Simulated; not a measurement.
# ZrSe2 (P-3m1): spin-orbit coupling beyond the local functionals

Aim: the spin-orbit change of the gap of ZrSe2 (P-3m1).

Calculated with the unnamed code; density functionals with and without spin-orbit coupling, plane waves, PAW.

**Experimental background.**

- Gap 1.2 eV: fundamental indirect gap, quoted from earlier experiment; bulk crystal (quoted in “Stress-Tuned Optical Transitions in Layered 1T-MX2 (M= Hf, Zr, Sn; X= S, Se) Crystals”, 2022, arxiv:2210.12074).

## 1. The structure

Symmetry: P-3m1, No. 164, trigonal system. Conventional cell: a = 3.766 Å, b = 3.766 Å, c = 6.150 Å, α = 90.00°, β = 90.00°, γ = 120.00°. Nearest to Zr lie 6 Se at 2.69 Å. Nearest to Se lie 3 Zr at 2.69 Å. Farther neighbours and most contacts between anions are not listed.

Geometry: measured lattice cell, ions relaxed with PBE; the structure entry is the Materials Project's. The runs that relaxed it are not among those shown.

## 2. HSE06, 6×6×2 mesh

This step: DFT, HSE06, plane waves, PAW; PAW set soft_1.

File input.yaml:

```yaml
crystal:
  lattice:
    - [3.766, 0.0, 0.0]
    - [-1.883, 3.261452, 0.0]
    - [0.0, 0.0, 6.15]
  atoms:
    - { symbol: Zr, position: [0.0, 0.0, 0.0] }
    - { symbol: Se, position: [0.6666666667, 0.3333333333, 0.7419461872] }
    - { symbol: Se, position: [0.3333333333, 0.6666666667, 0.2580538128] }
kpoints:
  mp_grid: { grid: [6, 6, 2] }
  band_path:
    path:
      - [0.0, 0.0, 0.0]
      - [0.49999998, 3.0e-08, 0.0]
      - [0.33333332, 0.33333337, 0.0]
      - [0.0, 0.0, 0.5]
      - [0.49999998, 3.0e-08, 0.5]
      - [0.33333332, 0.33333337, 0.5]
    npoints: 1
hamiltonian:
  xc: hse06
  pseudopotentials: { kind: paw, paw: { folder: soft_1 } }
scf:
  occupations: { method: fixed }
  n_extra_bands: 5
output:
  eigenvalues: true
```

On the command line:

```console
$ dft run input.yaml --threads 3 --pin off --max-ram 92160MiB --backend cuda --events-out ev --progress --plain --runs-dir out --devices 1 --max-vram 13GiB
```

Numbers of over 12 decimals in the logs are rounded to 6 here.

Log:

```text
scf.n_extra_bands = 5 over 22 filled bands (N_el = 44.0): the run solves 27 bands
GPUs: using 1 of 1 available (devices: 1).
Engine: dft, x86_64-unknown-linux-gnu
Pseudopotentials: kind: paw
Pseudopotential: Zr, paw, valence charge 12, recommended cutoff 420 eV (normal), soft_1/Zr.paw
Pseudopotential: Se, paw, valence charge 16, recommended cutoff 420 eV (normal), soft_1/Se.paw
Functional definition: HSE06
  parameter a = 0.25
  parameter omega = 0.11/bohr
  exchange = pbe_x - a*pbe_x_sr(omega) + a*exact_x_sr(omega)
  correlation = pbe_c
davidson cushion auto → on  (no smearing: the cushion is to keep the highest requested band from converging to the state above it; pin scf.eigensolver.cushion to override)
device memory: the entry about to start is reckoned to put 0.7 GiB on a device that reports 48.6 GiB free (of which the cap on the GPU budget leaves the run 13.0 GiB)
GPU FFT provider: cuFFT
GPU libraries: cuBLAS 13.8.2, cuFFT 12.4.0, cuSOLVER 12.3.4
Crystal: 3 atoms, lattice volume = 75.538 Å³
Basis set: ecut = 420 eV, 1473 PW (Γ)
Bands: 27, of which v1, the nominal top of the filled ones, is band 22 counted from 1 (21 counted from 0)
Symmetry: 12 space group operations
Space group: P-3m1 (ITA 164), of the structure as read, at distance tolerance 4.2e-5 Å
k-points: 14 of 72
Non-local potential: Zr, projectors of the file, l = 0: 3, l = 1: 2, l = 2: 2, l = 3: 1
Non-local potential: Se, projectors of the file, l = 0: 2, l = 1: 2, l = 2: 3, l = 3: 1
PAW form: soft (Blöchl's): semilocal exchange-correlation on the pseudo side does not see the compensation charge
PAW frozen core: Zr, regenerated for the run's functional, and the local potential with it (the file was generated under x = pbe(κ = 0.804, μ = 0.219515), c = pbe(β = 0.066725))
PAW frozen core: Se, regenerated for the run's functional, and the local potential with it (the file was generated under x = pbe(κ = 0.804, μ = 0.219515), c = pbe(β = 0.066725))
PAW one-centre angular grid: Zr, 590 points (default); XC on 64 Gauss nodes
PAW one-centre angular grid: Se, 590 points (default); XC on 64 Gauss nodes
Initial density: superposition of atomic densities (chi_scale 0.1, normalization cell, long waves kept (reshape's long-wave potential 0.07 eV rms))
Initial wavefunctions: pseudopotential atomic-orbital guess
GPU buffer pool allocated for 32805 grid points (all kernels)
GPU transforms: local potential and band sums: pruned to the plane-wave sphere, on 25×25×45
Functional: x = pbe(κ = 0.804, μ = 0.219515), c = pbe(β = 0.066725), warm-up for x = pbe(κ = 0.804, μ = 0.219515) + 0.25 (exact − pbe) at short range (hse, ω = 0.207870 Å⁻¹), c = pbe(β = 0.066725); HSE06 as pw.x's `hse` composes it (authors' and Libxc's form: `xc: wpbeh`)
[...]
Frozen-core exchange: fock
SCF iter   1: F=—  HF=-15131.667832 eV  |F-HF|=—  |Δ(HF+E_count)|=         —  Δρ=5.23e-5  dr2=1.24e-6  ethr=1.75e-6  ⟨swp⟩=2.1  Hψ=841  notcnv=0
preconditioner: auto → none  [insulator: Δε(μ)=0.848 eV  Ē_g=9.236 eV  n_scr=22 (ndim 8)  ℏωp=17.1 eV  f_vac=0.049]
SCF iter   2: F=—  HF=-15131.667835 eV  |F-HF|=—  |Δ(HF+E_count)|=   2.26e-6  Δρ=4.91e-5  dr2=4.06e-6  ethr=2.28e-9  ⟨swp⟩=4.0  Hψ=1501  notcnv=0
SCF iter   3: F=—  HF=-15131.667834 eV  |F-HF|=—  |Δ(HF+E_count)|=   7.95e-7  Δρ=1.24e-5  dr2=5.28e-7  ethr=2.28e-9  ⟨swp⟩=3.1  Hψ=1060  notcnv=0
SCF iter   4: F=—  HF=-15131.667835 eV  |F-HF|=—  |Δ(HF+E_count)|=   1.41e-6  Δρ=1.51e-5  dr2=4.19e-7  ethr=6.82e-10  ⟨swp⟩=4.1  Hψ=1121  notcnv=0
iter 5 solved again at ethr=5.18e-12 eV; its pass at ethr=6.82e-10 eV (dr2=2.28e-9 eV) is discarded
SCF iter   5: F=-15131.667835 eV  HF=-15131.667835 eV  |F-HF|=2.43e-9  |Δ(HF+E_count)|=   8.89e-8  Δρ=1.70e-6  dr2=1.31e-8  ethr=5.18e-12  ⟨swp⟩=3.9  Hψ=1968  notcnv=0
SCF 3 converged in 5 iterations: F = -15131.667835 eV  dr2 = 1.31e-8
[...]
hybrid outer 2: dexx = +1.706e-6 eV, tail = 6.94e-8 eV, Δε = 4.04e-3 eV (about 1.61e-4 eV left of the loop's levels)
device memory: the entry about to start is reckoned to put 0.4 GiB on a device that reports 48.1 GiB free (of which the cap on the GPU budget leaves the run 13.0 GiB)
NSCF: frozen V_eff on 6 k-points
hybrid SCF converged: 2 outer / 11 inner (+10 warm-up), last move |dexx| = 1.71e-6 eV, tail = 6.94e-8 eV
Stability not checked: this state was not tested for a lower state beside it, because the functional holds exact exchange (a hybrid, or Hartree-Fock), whose exchange loop this test does not read (fock_operator; see scf.lower_state_search)
Free energy (F): -15131.667835 eV
Frozen-core exchange: fock
Harris-Foulkes:  -15131.667835 eV  (|F-HF|=2.43e-9)
Internal energy: -15131.667835 eV  (E = F + TS)
E sigma→0 (E₀):  -15131.667835 eV
Fermi energy:    8.411422 eV
--- Per-component energies (eV) ---
  E_band       = -1016.287157
  E_kinetic    = 535.326513
  E_local      = -6175.638656  (includes V_loc(G=0)·N_el)
  E_nonlocal   = -640.130217
  E_hartree    = 3107.546209
  E_xc         = -262.919594
  E_vxc        = -292.044828  (∫ρ·V_xc dr)
  E_exx        = -168.053114  (= α·E_x^exact, valence–valence)
  E_paw        = -7119.320403  (= ΣΔE_a)
  E_vpaw       = -322.785696  (= ΣTr[D̂ρ^β])
  E_aug_tail   = -0.000798  (compensation charges beyond the density's cutoff)
  E_ewald      = -4405.941730
  E_core_change = -2.536046  (= ΣΔE_core)
  E_smearing   = -0.000000  (= −TS)
  E_closure    = 0.000000  (closes the sum)
  Σ components = -15131.667835   (vs F -15131.667835, Δ=0.00e0)
--- Band table (eV; the first three rows and the last of 14) ---
  k-point 0: bands = [... 18 lower, 5.4462, 8.3786, 8.3786, 8.4114, 10.1889, 10.1889, 10.6285, 13.3781, ... 1 higher]
  k-point 1: bands = [... 18 lower, 5.5125, 5.9494, 8.1568, 8.1568, 10.1546, 10.1546, 11.0991, 13.8821, ... 1 higher]
  k-point 2: bands = [... 18 lower, 5.5745, 6.5403, 7.6288, 8.1476, 10.0991, 10.9578, 11.0862, 13.0784, ... 1 higher]
  k-point 13: bands = [... 18 lower, 4.6416, 5.5723, 6.0903, 6.0903, 11.0947, 11.3742, 11.3742, 14.1842, ... 1 higher]
```

Elapsed: 16 s, on 1 × NVIDIA H100 80GB HBM3 (shared by 6 runs) with 3 threads of AMD EPYC 7R13 (Zen 3), shared host; peak memory 1.3 GiB; 20 s of CPU time.

In the SCF lines HF is the Harris–Foulkes energy and dr2 the Hartree energy of the density residual, in eV; the loop may stop once dr2 is under the threshold and the program's other checks hold. Hψ counts applications of the Hamiltonian.

This step gave:

| Quantity | Value |
| --- | --- |
| gap | 0.8483 eV |
| valence top at | Γ |
| conduction bottom at | L |
| least direct gap | 1.777 eV |
| exact-exchange fraction | 0.25 |

The gap is indirect, with the least direct gap 0.93 eV higher.

## 3. HSE06+SOC, 6×6×2 mesh

The many-body steps leave out spin-orbit coupling, so its effect is taken from a two-component run, with twice the bands.

This step: DFT, HSE06 with spin-orbit coupling, plane waves, PAW; PAW set soft_1.

input.yaml: that of step 2 with these lines changed.

```diff
@@ -22,6 +22,9 @@
   xc: hse06
-  pseudopotentials: { kind: paw, paw: { folder: soft_1 } }
+  pseudopotentials: { kind: paw_fr, paw: { folder: soft_1 } }
 scf:
-  occupations: { method: fixed }
-  n_extra_bands: 5
+  occupations: { method: fermi_dirac, width: 0.02 }
+  n_extra_bands: 10
+magnetization:
+  noncollinear: true
+  spin_orbit: true
 output:
```

Log:

```text
[...]
GPUs: using 1 of 1 available (devices: 1).
[...]
non-collinear run that drives no moment, with spin-orbit: no starting moment large enough to seed its density (crystal.atoms[].spin), no starting occupations that ask for one, no magnetisation constraint and no magnetic field, so the semilocal B_xc is pinned to zero
[...]
GPU FFT provider: cuFFT
GPU libraries: cuBLAS 13.8.2, cuFFT 12.4.0, cuSOLVER 12.3.4
Crystal: 3 atoms, lattice volume = 75.538 Å³
Basis set: ecut = 420 eV, 1473 PW (Γ)
Bands: 54, of which v1, the nominal top of the filled ones, is band 44 counted from 1 (43 counted from 0)
Symmetry: 12 space group operations + 12 with time reversal
[...]
k-points: 14 of 72
Projection manifold: j_resolved (fully-relativistic pseudo-atomic orbitals)
[...]
GPU buffer pool allocated for 32805 grid points (all kernels)
[...]
SCF iter   1: F=—  HF=-15130.361259 eV  |F-HF|=—  |Δ(HF+E_count)|=         —  Δρ=8.50e-2  dr2=2.19e1  dr2_m=0.00e0 (ungated)  ethr=1.00e-1  |M|=0.00e0 ∫|m|=0.00e0 μB  |m|>n=0.0e0 m-floor=0.0e0 τ_xc=0.0e0  β_m=0.30  ⟨swp⟩=3.1  Hψ=2507  notcnv=0
[...]
SCF iter  14: F=-15127.238081 eV  HF=-15127.238081 eV  |F-HF|=2.20e-10  |Δ(HF+E_count)|=  3.69e-10  Δρ=4.25e-7  dr2=2.58e-10  dr2_m=0.00e0 (ungated)  ethr=8.07e-12  |M|=0.00e0 ∫|m|=0.00e0 μB  |m|>n=0.0e0 m-floor=0.0e0 τ_xc=0.0e0  ⟨swp⟩=4.0  Hψ=1589  notcnv=0
SCF 1 converged in 14 iterations: F = -15127.238081 eV  dr2 = 2.58e-10
[...]
GPU FFT provider: cuFFT
GPU libraries: cuBLAS 13.8.2, cuFFT 12.4.0, cuSOLVER 12.3.4
Projection manifold: j_resolved (fully-relativistic pseudo-atomic orbitals)
[...]
GPU buffer pool allocated for 32805 grid points (all kernels)
[...]
Frozen-core exchange: fock
[...]
SCF 2 stopped early in 7 iterations: F = -15129.112135 eV  dr2 = 1.51e-6
hybrid outer 1: dexx = +1.693e-2 eV, tail = 1.32e-4 eV
GPU FFT provider: cuFFT
GPU libraries: cuBLAS 13.8.2, cuFFT 12.4.0, cuSOLVER 12.3.4
Projection manifold: j_resolved (fully-relativistic pseudo-atomic orbitals)
GPU buffer pool allocated for 32805 grid points (all kernels)
[...]
Frozen-core exchange: fock
[...]
SCF 3 converged in 4 iterations: F = -15129.112410 eV  dr2 = 2.64e-8
[...]
NSCF: frozen V_eff on 6 k-points
[...]
Magnetization: |M| = 0.0000 μB,  M = (+0.0000, +0.0000, +0.0000) μB
Absolute magnetization: 0.0000 μB (∫|m|)
  site 0: m = (+0.0000, +0.0000, +0.0000) μB, |m| = 0.0000 μB  (R = 1.11 Å)
  site 1: m = (+0.0000, +0.0000, +0.0000) μB, |m| = 0.0000 μB  (R = 1.11 Å)
  site 2: m = (+0.0000, +0.0000, +0.0000) μB, |m| = 0.0000 μB  (R = 1.11 Å)
Free energy (F): -15129.112410 eV
Frozen-core exchange: fock
[...]
Internal energy: -15129.112410 eV  (E = F + TS)
E sigma→0 (E₀):  -15129.112410 eV
Fermi energy:    8.911152 eV
[...]
--- Band table (eV; the first three rows and the last of 14) ---
  k-point 0: bands = [... 40 lower, 8.5566, 8.5566, 8.5754, 8.5754, 10.1728, 10.1728, 10.2041, 10.2041, ... 6 higher]
  k-point 1: bands = [... 40 lower, 7.9986, 7.9986, 8.3302, 8.3302, 10.1436, 10.1436, 10.1687, 10.1687, ... 6 higher]
  k-point 2: bands = [... 40 lower, 7.6074, 7.6074, 8.1858, 8.1858, 10.1016, 10.1016, 10.9522, 10.9522, ... 6 higher]
  k-point 13: bands = [... 40 lower, 6.0783, 6.0783, 6.1218, 6.1218, 11.0954, 11.0954, 11.3337, 11.3337, ... 6 higher]
```

Wall time 53 s (1 × NVIDIA H100 80GB HBM3 (shared by 6 runs) with 3 threads); peak memory 1.9 GiB; 92 s of CPU time.

This step gave:

| Item | Value |
| --- | --- |
| gap | 0.6869 eV |
| valence top at | Γ |
| conduction bottom at | L |
| least direct gap | 1.597 eV |
| exact-exchange fraction | 0.25 |

The gap stands −0.16 eV against HSE06.

## 4. Together

Times are wall times on 1 × NVIDIA H100 80GB HBM3 (shared by 6 runs) with 3 threads of AMD EPYC 7R13 (Zen 3), shared host, good to a factor of about two.

```csv
level,gap (eV),with coupling (eV),change (eV),time,with coupling
HSE06,0.85,0.69,−0.16,16 s,53 s
```

## 5. Summary of results

```yaml
hse06: 0.85 eV
hse06_soc: 0.69 eV
```

In words: Spin-orbit coupling changes the gap by −0.16 eV and the least direct gap by −0.18 eV. Against experiment, by HSE06+SOC: the gap of 0.69 eV lies −0.51 eV from the measured 1.2 eV (indirect, quoted 2022). The lattice is static and excitons are left out.

[Paths, hosts, dates, memory and timing lines, banners, echoed tables and standing remarks are left out of the program output.]

[Logs are printed without paths, hosts, clocks, repeated set-up lines and the standing remarks that a program may print on its own settings, such as how far it seeks lower states.]

[Runs of the session that timed out or met a known fault of the program may be left out.]

[Cells called generated may have been cut or substituted from an entry of the Crystallography Open Database or the Materials Project.]

[Hosts, paths, dates, database ids (printed as entryN), source tags and the programs' standing remarks are cut or masked in the printed files.]
